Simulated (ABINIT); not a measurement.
# BaHI (P4/nmm): the empty states on the mesh step of ABINIT by different routes

Which options change the time, and which the result? The test case is BaHI (P4/nmm).

Main program and level: ABINIT 10.8.3; LDA and many-body steps on it, plane waves.

## (1) The starting structure

It takes space group P4/nmm (No. 129, tetragonal). Conventional cell: a = 4.828 Å, b = 4.828 Å, c = 7.867 Å, α = 90.00°, β = 90.00°, γ = 90.00°. Ba has 4 H at 2.84 Å and 6 I at 3.56 to 4.01 Å nearest. Nearest to H lie 4 Ba at 2.84 Å. I has 4 H at 3.49 Å and 6 Ba at 3.56 to 4.01 Å nearest. Farther neighbours and most contacts between anions are not listed.

The cell and positions come from the Crystallography Open Database and are kept as given unless a step says otherwise. Spin-orbit coupling is left out unless a step names it.

## (2) Base

This step: ABINIT 10.8.3; DFT, LDA, plane waves, norm-conserving pseudopotentials.

The sums over transitions need many empty states on a uniform mesh; this step solves for them.

run.abi reads:

```
acell 3*1.0 Angstrom
rprim 
  4.828000000000 0.000000000000 0.000000000000
  0.000000000000 4.828000000000 0.000000000000
  0.000000000000 0.000000000000 7.867000000000
ntypat 3
znucl 56 1 53
natom 6
typat 1 1 2 2 3 3
xred 
  0.000000000000 0.500000000000 0.190000000000
  0.500000000000 0.000000000000 0.810000000000
  0.000000000000 0.000000000000 0.000000000000
  0.500000000000 0.500000000000 0.000000000000
  0.000000000000 0.500000000000 0.680000000000
  0.500000000000 0.000000000000 0.320000000000
pp_dirpath "pseudos"
pseudos "Ba.upf, H.upf, I.upf"
ecut 31
ngkpt 2 2 1
nshiftk 1
shiftk 0 0 0
kptopt 1
chksymbreak 0
iscf -2
irdden 1
istwfk *1
nband 170
nbdbuf 14
tolwfr 1e-09
nstep 60
prtvol 0
indata_prefix "in"
outdata_prefix "out"
tmpdata_prefix "tmp"
```

Launch:

```sh
OMP_NUM_THREADS=1 mpirun -n 56 abinit run.abi > log
```

Numbers of over 12 decimals in the logs are rounded to 6 here.

The program printed:

```text
.Version 10.8.3 of ABINIT. v10.8.2 released Aug 2026.

 Symmetries : space group P4/n m m (#129); Bravais tP (primitive tetrag.)
[... echo of the input left out ...]
== DATASET  1 ==================================================================
-   mpi_nproc: 56, omp_nthreads: 1 (-1 if OMP is not activated)
-    --> not optimal distribution: autoparal keyword recommended in input file <--

--- !DatasetInfo
iteration_state: {dtset: 1, }
dimensions: {natom: 6, nkpt: 3, mband: 170, nsppol: 1, nspinor: 1, nspden: 1, mpw: 10257, }
cutoff_energies: {ecut:  31.0, pawecutdg:  -1.0, }
electrons: {nelect:   3.60000000E+01, charge:   0.00000000E+00, occopt:   1.00000000E+00, tsmear:   1.00000000E-02, }

 Real(R)+Recip(G) space primitive vectors, cartesian coordinates (Bohr,Bohr^-1):
 R(1)=  9.1235977  0.0000000  0.0000000  G(1)=  0.1096059  0.0000000  0.0000000
 R(2)=  0.0000000  9.1235977  0.0000000  G(2)=  0.0000000  0.1096059  0.0000000
 R(3)=  0.0000000  0.0000000 14.8664754  G(3)=  0.0000000  0.0000000  0.0672654
 Unit cell volume ucvol=  1.2374859E+03 bohr^3
 Angles (23,13,12)=  9.00000000E+01  9.00000000E+01  9.00000000E+01 degrees

 getcut: wavevector=  0.0000  0.0000  0.0000  ngfft=  48  48  80
         ecut(hartree)=     31.000   => boxcut(ratio)=   2.09908

--- Pseudopotential description ------------------------------------------------
- Ba Generated using ONCVPSP code by D. R. Hamann
- 56.00000  10.00000  180309                  znucl, zion, pspdat
12 -1012 2 -1 1912                            pspcod,pspxc,lmax,lloc,mmax
     nproj     2     2     2
  pspatm : epsatm=   25.95172157
         --- l  ekb(1:nproj) -->
             0    6.668455    0.685657
             1    5.046948    0.410312
             2    2.551809    0.419281
 pspatm: atomic psp has been read  and splines computed

- H Generated using ONCVPSP code by D. R. Hamann
-  1.00000   1.00000  180309                  znucl, zion, pspdat
12 -1012 1 -1 1180                            pspcod,pspxc,lmax,lloc,mmax
     nproj     2     1     0
  pspatm : epsatm=    0.35439867
         --- l  ekb(1:nproj) -->
[...]
1   -0.275071
 pspatm: atomic psp has been read  and splines computed

- I Generated using ONCVPSP code by D. R. Hamann
- 53.00000   7.00000  180309                  znucl, zion, pspdat
12 -1012 2 -1 1182                            pspcod,pspxc,lmax,lloc,mmax
     nproj     2     2     2
  pspatm : epsatm=   17.18700033
         --- l  ekb(1:nproj) -->
[...]
pspatm: atomic psp has been read  and splines computed

--------------------------------------------------------------------------------

================================================================================
 prteigrs : about to open file out_EIG
 Non-SCF case, kpt    1 (  0.00000  0.00000  0.00000), residuals and eigenvalues=
[...]
2.45E-10  1.69E-10  1.46E-10  4.40E-10  9.14E-10  2.64E-10  1.18E-10  4.00E-10
[...]
8.92E-05  1.13E-04
 -8.8483E-01 -8.8395E-01 -3.5364E-01 -3.4388E-01 -3.3783E-01 -3.3783E-01
 -3.3428E-01 -3.3428E-01 -3.3130E-01 -3.2508E-01 -3.5437E-03  3.4369E-02
  3.4369E-02  4.3049E-02  5.1966E-02  5.1966E-02  6.8719E-02  7.2650E-02
[...]
1.6606E+00  1.6638E+00  1.6711E+00  1.6867E+00  1.6946E+00  1.6946E+00
  1.7040E+00  1.7099E+00  1.7567E+00  1.7568E+00  1.7580E+00  1.7627E+00
  1.7629E+00  1.7852E+00
 prteigrs : prtvol=0 or 1, do not print more k-points.

--- !ResultsGS
iteration_state: {dtset: 1, }
comment   : Summary of ground state results
lattice_vectors:
- [  9.1235977,   0.0000000,   0.0000000, ]
- [  0.0000000,   9.1235977,   0.0000000, ]
- [  0.0000000,   0.0000000,  14.8664754, ]
lattice_lengths: [   9.12360,    9.12360,   14.86648, ]
lattice_angles: [ 90.000,  90.000,  90.000, ] # degrees, (23, 13, 12)
lattice_volume:   1.2374859E+03
convergence: {deltae:  0.000E+00, res2:  0.000E+00, residm:  9.956E-10, diffor:  0.000E+00, }
etotal    :  -8.37828051E+01
entropy   :   0.00000000E+00
fermie    :   1.09488694E-01
cartesian_stress_tensor: null
pressure_GPa: null
xred      :
- [  0.0000E+00,   5.0000E-01,   1.9000E-01, Ba]
- [  5.0000E-01,   0.0000E+00,   8.1000E-01, Ba]
- [  0.0000E+00,   0.0000E+00,   0.0000E+00,  H]
- [  5.0000E-01,   5.0000E-01,   0.0000E+00,  H]
- [  0.0000E+00,   5.0000E-01,   6.8000E-01,  I]
- [  5.0000E-01,   0.0000E+00,   3.2000E-01,  I]
cartesian_forces: null
force_length_stats: {min: null, max: null, mean: null, }

 Integrated electronic density in atomic spheres:
 ------------------------------------------------
 Atom  Sphere_radius  Integrated_density
[...]
================================================================================

 ----iterations are completed or convergence reached----

 Mean square residual over all n,k,spin=   45.548E-11; max=  99.559E-11
 reduced coordinates (array xred) for    6 atoms
[...]
0.000000000000      0.500000000000      0.680000000000
       0.500000000000      0.000000000000      0.320000000000

 cartesian coordinates (angstrom) at end:
    1      0.000000     2.414000     1.494730
    2      2.414000     0.000000     6.372270
    3      0.000000     0.000000     0.000000
    4      2.414000     2.414000     0.000000
    5      0.000000     2.414000     5.349560
    6      2.414000     0.000000     2.517440
 length scales=  1.889726125908  1.889726125908  1.889726125908 bohr
              =  1.000000000000  1.000000000000  1.000000000000 angstroms
 prteigrs : about to open file out_EIG
 Eigenvalues (hartree) for nkpt=   3  k points:
 kpt#   1, nband=170, wtk=  0.25000, kpt=  0.0000  0.0000  0.0000 (reduced coord)
[...]
1.61640    1.64479    1.65208    1.65208    1.66064    1.66385    1.67109    1.68669
   1.69460    1.69460    1.70404    1.70990    1.75673    1.75684    1.75805    1.76267
   1.76291    1.78517
 prteigrs : prtvol=0 or 1, do not print more k-points.

== END DATASET(S) ==============================================================
================================================================================

 -outvars: echo values of variables after computation  --------
            nband         170
             nkpt           3
          spgroup         129
 [... the other variables as echoed above ...]

 Calculation completed.
```

It took 1.9 min on 56 MPI ranks of Arm Neoverse N1, host not shared; peak memory 3.8 GiB.

Numbers from this step:

| Property | Result |
| --- | --- |
| gap | 2.962 eV |
| k of the valence top | 0.5, 0, 0 |
| k of the conduction bottom | 0, 0, 0 |
| least direct gap | 3.563 eV |
| k points computed | 3 |
| lowest point of the top converged band, above the valence top | 41.82 eV |

On this mesh the gap is 2.962 eV.

The density comes from a self-consistent run that is not shown.

## (3) Ranks (8 × 1)

run.abi is that of step 2.

Launch:

```sh
OMP_NUM_THREADS=1 mpirun -n 8 abinit run.abi > log
```

The program printed:

```text
.Version 10.8.3 of ABINIT. v10.8.2 released Aug 2026.

 Symmetries : space group P4/n m m (#129); Bravais tP (primitive tetrag.)
[... echo of the input left out ...]
== DATASET  1 ==================================================================
-   mpi_nproc: 8, omp_nthreads: 1 (-1 if OMP is not activated)
-    --> not optimal distribution: autoparal keyword recommended in input file <--

--- !DatasetInfo
iteration_state: {dtset: 1, }
dimensions: {natom: 6, nkpt: 3, mband: 170, nsppol: 1, nspinor: 1, nspden: 1, mpw: 10257, }
cutoff_energies: {ecut:  31.0, pawecutdg:  -1.0, }
[...]
1.61640    1.64479    1.65208    1.65208    1.66064    1.66385    1.67109    1.68669
   1.69460    1.69460    1.70404    1.70990    1.75673    1.75684    1.75805    1.76267
   1.76291    1.78517
 prteigrs : prtvol=0 or 1, do not print more k-points.

== END DATASET(S) ==============================================================
================================================================================

 -outvars: echo values of variables after computation  --------
            nband         170
             nkpt           3
          spgroup         129
 [... the other variables as echoed above ...]

 Calculation completed.
```

Run time: 1.9 min. Hardware: 8 MPI ranks; peak memory 0.71 GiB.

Numbers from this step:

```yaml
gap: 2.962 eV
k_of_the_valence_top: 0.5, 0, 0
k_of_the_conduction_bottom: 0, 0, 0
least_direct_gap: 3.563 eV
k_points_computed: 3
lowest_point_of_the_top_converged_band_above_the_valence_top: 41.82 eV
```

On this mesh the gap is 2.962 eV.

## (4) Ranks (16 × 1)

run.abi is that of step 3.

Launch:

```sh
OMP_NUM_THREADS=1 mpirun -n 16 abinit run.abi > log
```

The program printed:

```text
.Version 10.8.3 of ABINIT. v10.8.2 released Aug 2026.

 Symmetries : space group P4/n m m (#129); Bravais tP (primitive tetrag.)
[... echo of the input left out ...]
== DATASET  1 ==================================================================
-   mpi_nproc: 16, omp_nthreads: 1 (-1 if OMP is not activated)
-    --> not optimal distribution: autoparal keyword recommended in input file <--

--- !DatasetInfo
iteration_state: {dtset: 1, }
dimensions: {natom: 6, nkpt: 3, mband: 170, nsppol: 1, nspinor: 1, nspden: 1, mpw: 10257, }
cutoff_energies: {ecut:  31.0, pawecutdg:  -1.0, }
[...]
1.61640    1.64479    1.65208    1.65208    1.66064    1.66385    1.67109    1.68669
   1.69460    1.69460    1.70404    1.70990    1.75673    1.75684    1.75805    1.76267
   1.76291    1.78517
 prteigrs : prtvol=0 or 1, do not print more k-points.

== END DATASET(S) ==============================================================
================================================================================

 -outvars: echo values of variables after computation  --------
            nband         170
             nkpt           3
          spgroup         129
 [... the other variables as echoed above ...]

 Calculation completed.
```

Elapsed: 1.9 min, on 16 MPI ranks; peak memory 1.2 GiB; 30 min of CPU time.

Numbers from this step:

```yaml
gap: 2.962 eV
k_of_the_valence_top: 0.5, 0, 0
k_of_the_conduction_bottom: 0, 0, 0
least_direct_gap: 3.563 eV
k_points_computed: 3
lowest_point_of_the_top_converged_band_above_the_valence_top: 41.82 eV
```

On this mesh the gap is 2.962 eV.

## (5) LOBPCG

Changes to run.abi since step 4:

```diff
@@ -32,2 +32,7 @@
 prtvol 0
+wfoptalg 114
+paral_kgb 1
+np_spkpt 1
+npband 1
+npfft 1
 indata_prefix "in"
```

Launch:

```sh
OMP_NUM_THREADS=1 abinit run.abi > log
```

The program printed:

```text
.Version 10.8.3 of ABINIT. v10.8.2 released Aug 2026.

 Symmetries : space group P4/n m m (#129); Bravais tP (primitive tetrag.)
[... echo of the input left out ...]
== DATASET  1 ==================================================================
-   mpi_nproc: 1, omp_nthreads: 1 (-1 if OMP is not activated)

--- !DatasetInfo
iteration_state: {dtset: 1, }
dimensions: {natom: 6, nkpt: 3, mband: 170, nsppol: 1, nspinor: 1, nspden: 1, mpw: 10257, }
cutoff_energies: {ecut:  31.0, pawecutdg:  -1.0, }
[...]
1.61640    1.64479    1.65208    1.65208    1.66064    1.66385    1.67109    1.68669
   1.69460    1.69460    1.70404    1.70990    1.75673    1.75674    1.75803    1.76267
   1.76267    1.78498
 prteigrs : prtvol=0 or 1, do not print more k-points.

== END DATASET(S) ==============================================================
================================================================================

 -outvars: echo values of variables after computation  --------
            nband         170
             nkpt           3
          spgroup         129
 [... the other variables as echoed above ...]

 Calculation completed.
```

Wall time 6.1 min (1 MPI rank); peak memory 0.47 GiB.

Numbers from this step:

```yaml
gap: 2.962 eV
k_of_the_valence_top: 0.5, 0, 0
k_of_the_conduction_bottom: 0, 0, 0
least_direct_gap: 3.563 eV
k_points_computed: 3
lowest_point_of_the_top_converged_band_above_the_valence_top: 41.82 eV
```

On this mesh the gap is 2.962 eV.

## (6) Chebyshev filtering

Changes to run.abi since step 5:

```diff
@@ -32,3 +32,3 @@
 prtvol 0
-wfoptalg 114
+wfoptalg 111
 paral_kgb 1
```

Launch:

```sh
OMP_NUM_THREADS=1 abinit run.abi > log
```

The program printed:

```text
.Version 10.8.3 of ABINIT. v10.8.2 released Aug 2026.

 Symmetries : space group P4/n m m (#129); Bravais tP (primitive tetrag.)
[... echo of the input left out ...]
== DATASET  1 ==================================================================
-   mpi_nproc: 1, omp_nthreads: 1 (-1 if OMP is not activated)

--- !DatasetInfo
iteration_state: {dtset: 1, }
dimensions: {natom: 6, nkpt: 3, mband: 170, nsppol: 1, nspinor: 1, nspden: 1, mpw: 10257, }
cutoff_energies: {ecut:  31.0, pawecutdg:  -1.0, }
[...]
1.61640    1.64479    1.65208    1.65208    1.66064    1.66385    1.67109    1.68669
   1.69460    1.69460    1.70404    1.70990    1.75675    1.75741    1.75877    1.76268
   1.76455    1.78772
 prteigrs : prtvol=0 or 1, do not print more k-points.

== END DATASET(S) ==============================================================
================================================================================

 -outvars: echo values of variables after computation  --------
            nband         170
             nkpt           3
          spgroup         129
 [... the other variables as echoed above ...]

 Calculation completed.
```

It took 13 min on 1 MPI rank; peak memory 0.44 GiB.

This step gave:

```yaml
gap: 2.962 eV
k_of_the_valence_top: 0.5, 0, 0
k_of_the_conduction_bottom: 0, 0, 0
least_direct_gap: 3.563 eV
k_points_computed: 3
lowest_point_of_the_top_converged_band_above_the_valence_top: 41.82 eV
```

On this mesh the gap is 2.962 eV.

## (7) Line minimisations

Changes to run.abi since step 6:

```diff
@@ -32,7 +32,3 @@
 prtvol 0
-wfoptalg 111
-paral_kgb 1
-np_spkpt 1
-npband 1
-npfft 1
+nline 2
 indata_prefix "in"
```

Launch:

```sh
OMP_NUM_THREADS=1 mpirun -n 56 abinit run.abi > log
```

The program printed:

```text
.Version 10.8.3 of ABINIT. v10.8.2 released Aug 2026.

 Symmetries : space group P4/n m m (#129); Bravais tP (primitive tetrag.)
[... echo of the input left out ...]
== DATASET  1 ==================================================================
-   mpi_nproc: 56, omp_nthreads: 1 (-1 if OMP is not activated)
-    --> not optimal distribution: autoparal keyword recommended in input file <--

--- !DatasetInfo
iteration_state: {dtset: 1, }
dimensions: {natom: 6, nkpt: 3, mband: 170, nsppol: 1, nspinor: 1, nspden: 1, mpw: 10257, }
cutoff_energies: {ecut:  31.0, pawecutdg:  -1.0, }
[...]
1.61640    1.64479    1.65208    1.65208    1.66064    1.66385    1.67109    1.68669
   1.69460    1.69460    1.70404    1.70990    1.75673    1.75761    1.75932    1.76267
   1.76302    1.78643
 prteigrs : prtvol=0 or 1, do not print more k-points.

== END DATASET(S) ==============================================================
================================================================================

 -outvars: echo values of variables after computation  --------
            nband         170
             nkpt           3
          spgroup         129
 [... the other variables as echoed above ...]

 Calculation completed.
```

The job ended after 2.8 min (56 MPI ranks; peak memory 3.8 GiB).

This step gave:

```yaml
gap: 2.962 eV
k_of_the_valence_top: 0.5, 0, 0
k_of_the_conduction_bottom: 0, 0, 0
least_direct_gap: 3.563 eV
k_points_computed: 3
lowest_point_of_the_top_converged_band_above_the_valence_top: 41.82 eV
```

On this mesh the gap is 2.962 eV.

[end of part 1 of 2]

[Paths, hosts, dates, memory and timing lines, banners, echoed tables and standing remarks are left out of the program output.]

[Logs are printed without paths, hosts, clocks, repeated set-up lines and the standing remarks that a program may print on its own settings, such as how far it seeks lower states.]

[Runs of the session that timed out or met a known fault of the program may be left out.]

[Hosts, paths, dates, database ids (printed as entryN), source tags and the programs' standing remarks are cut or masked in the printed files.]

[G0W0 gaps are taken among the corrected bands and points alone; a level outside them can change the order at an edge.]

[Where the unnamed code stands beside ABINIT at settings called matched, ABINIT's density can come from a denser mesh and the files from another edition; pairs whose starting gaps differed by over 0.03 eV were left out, so agreement reads better than it is.]
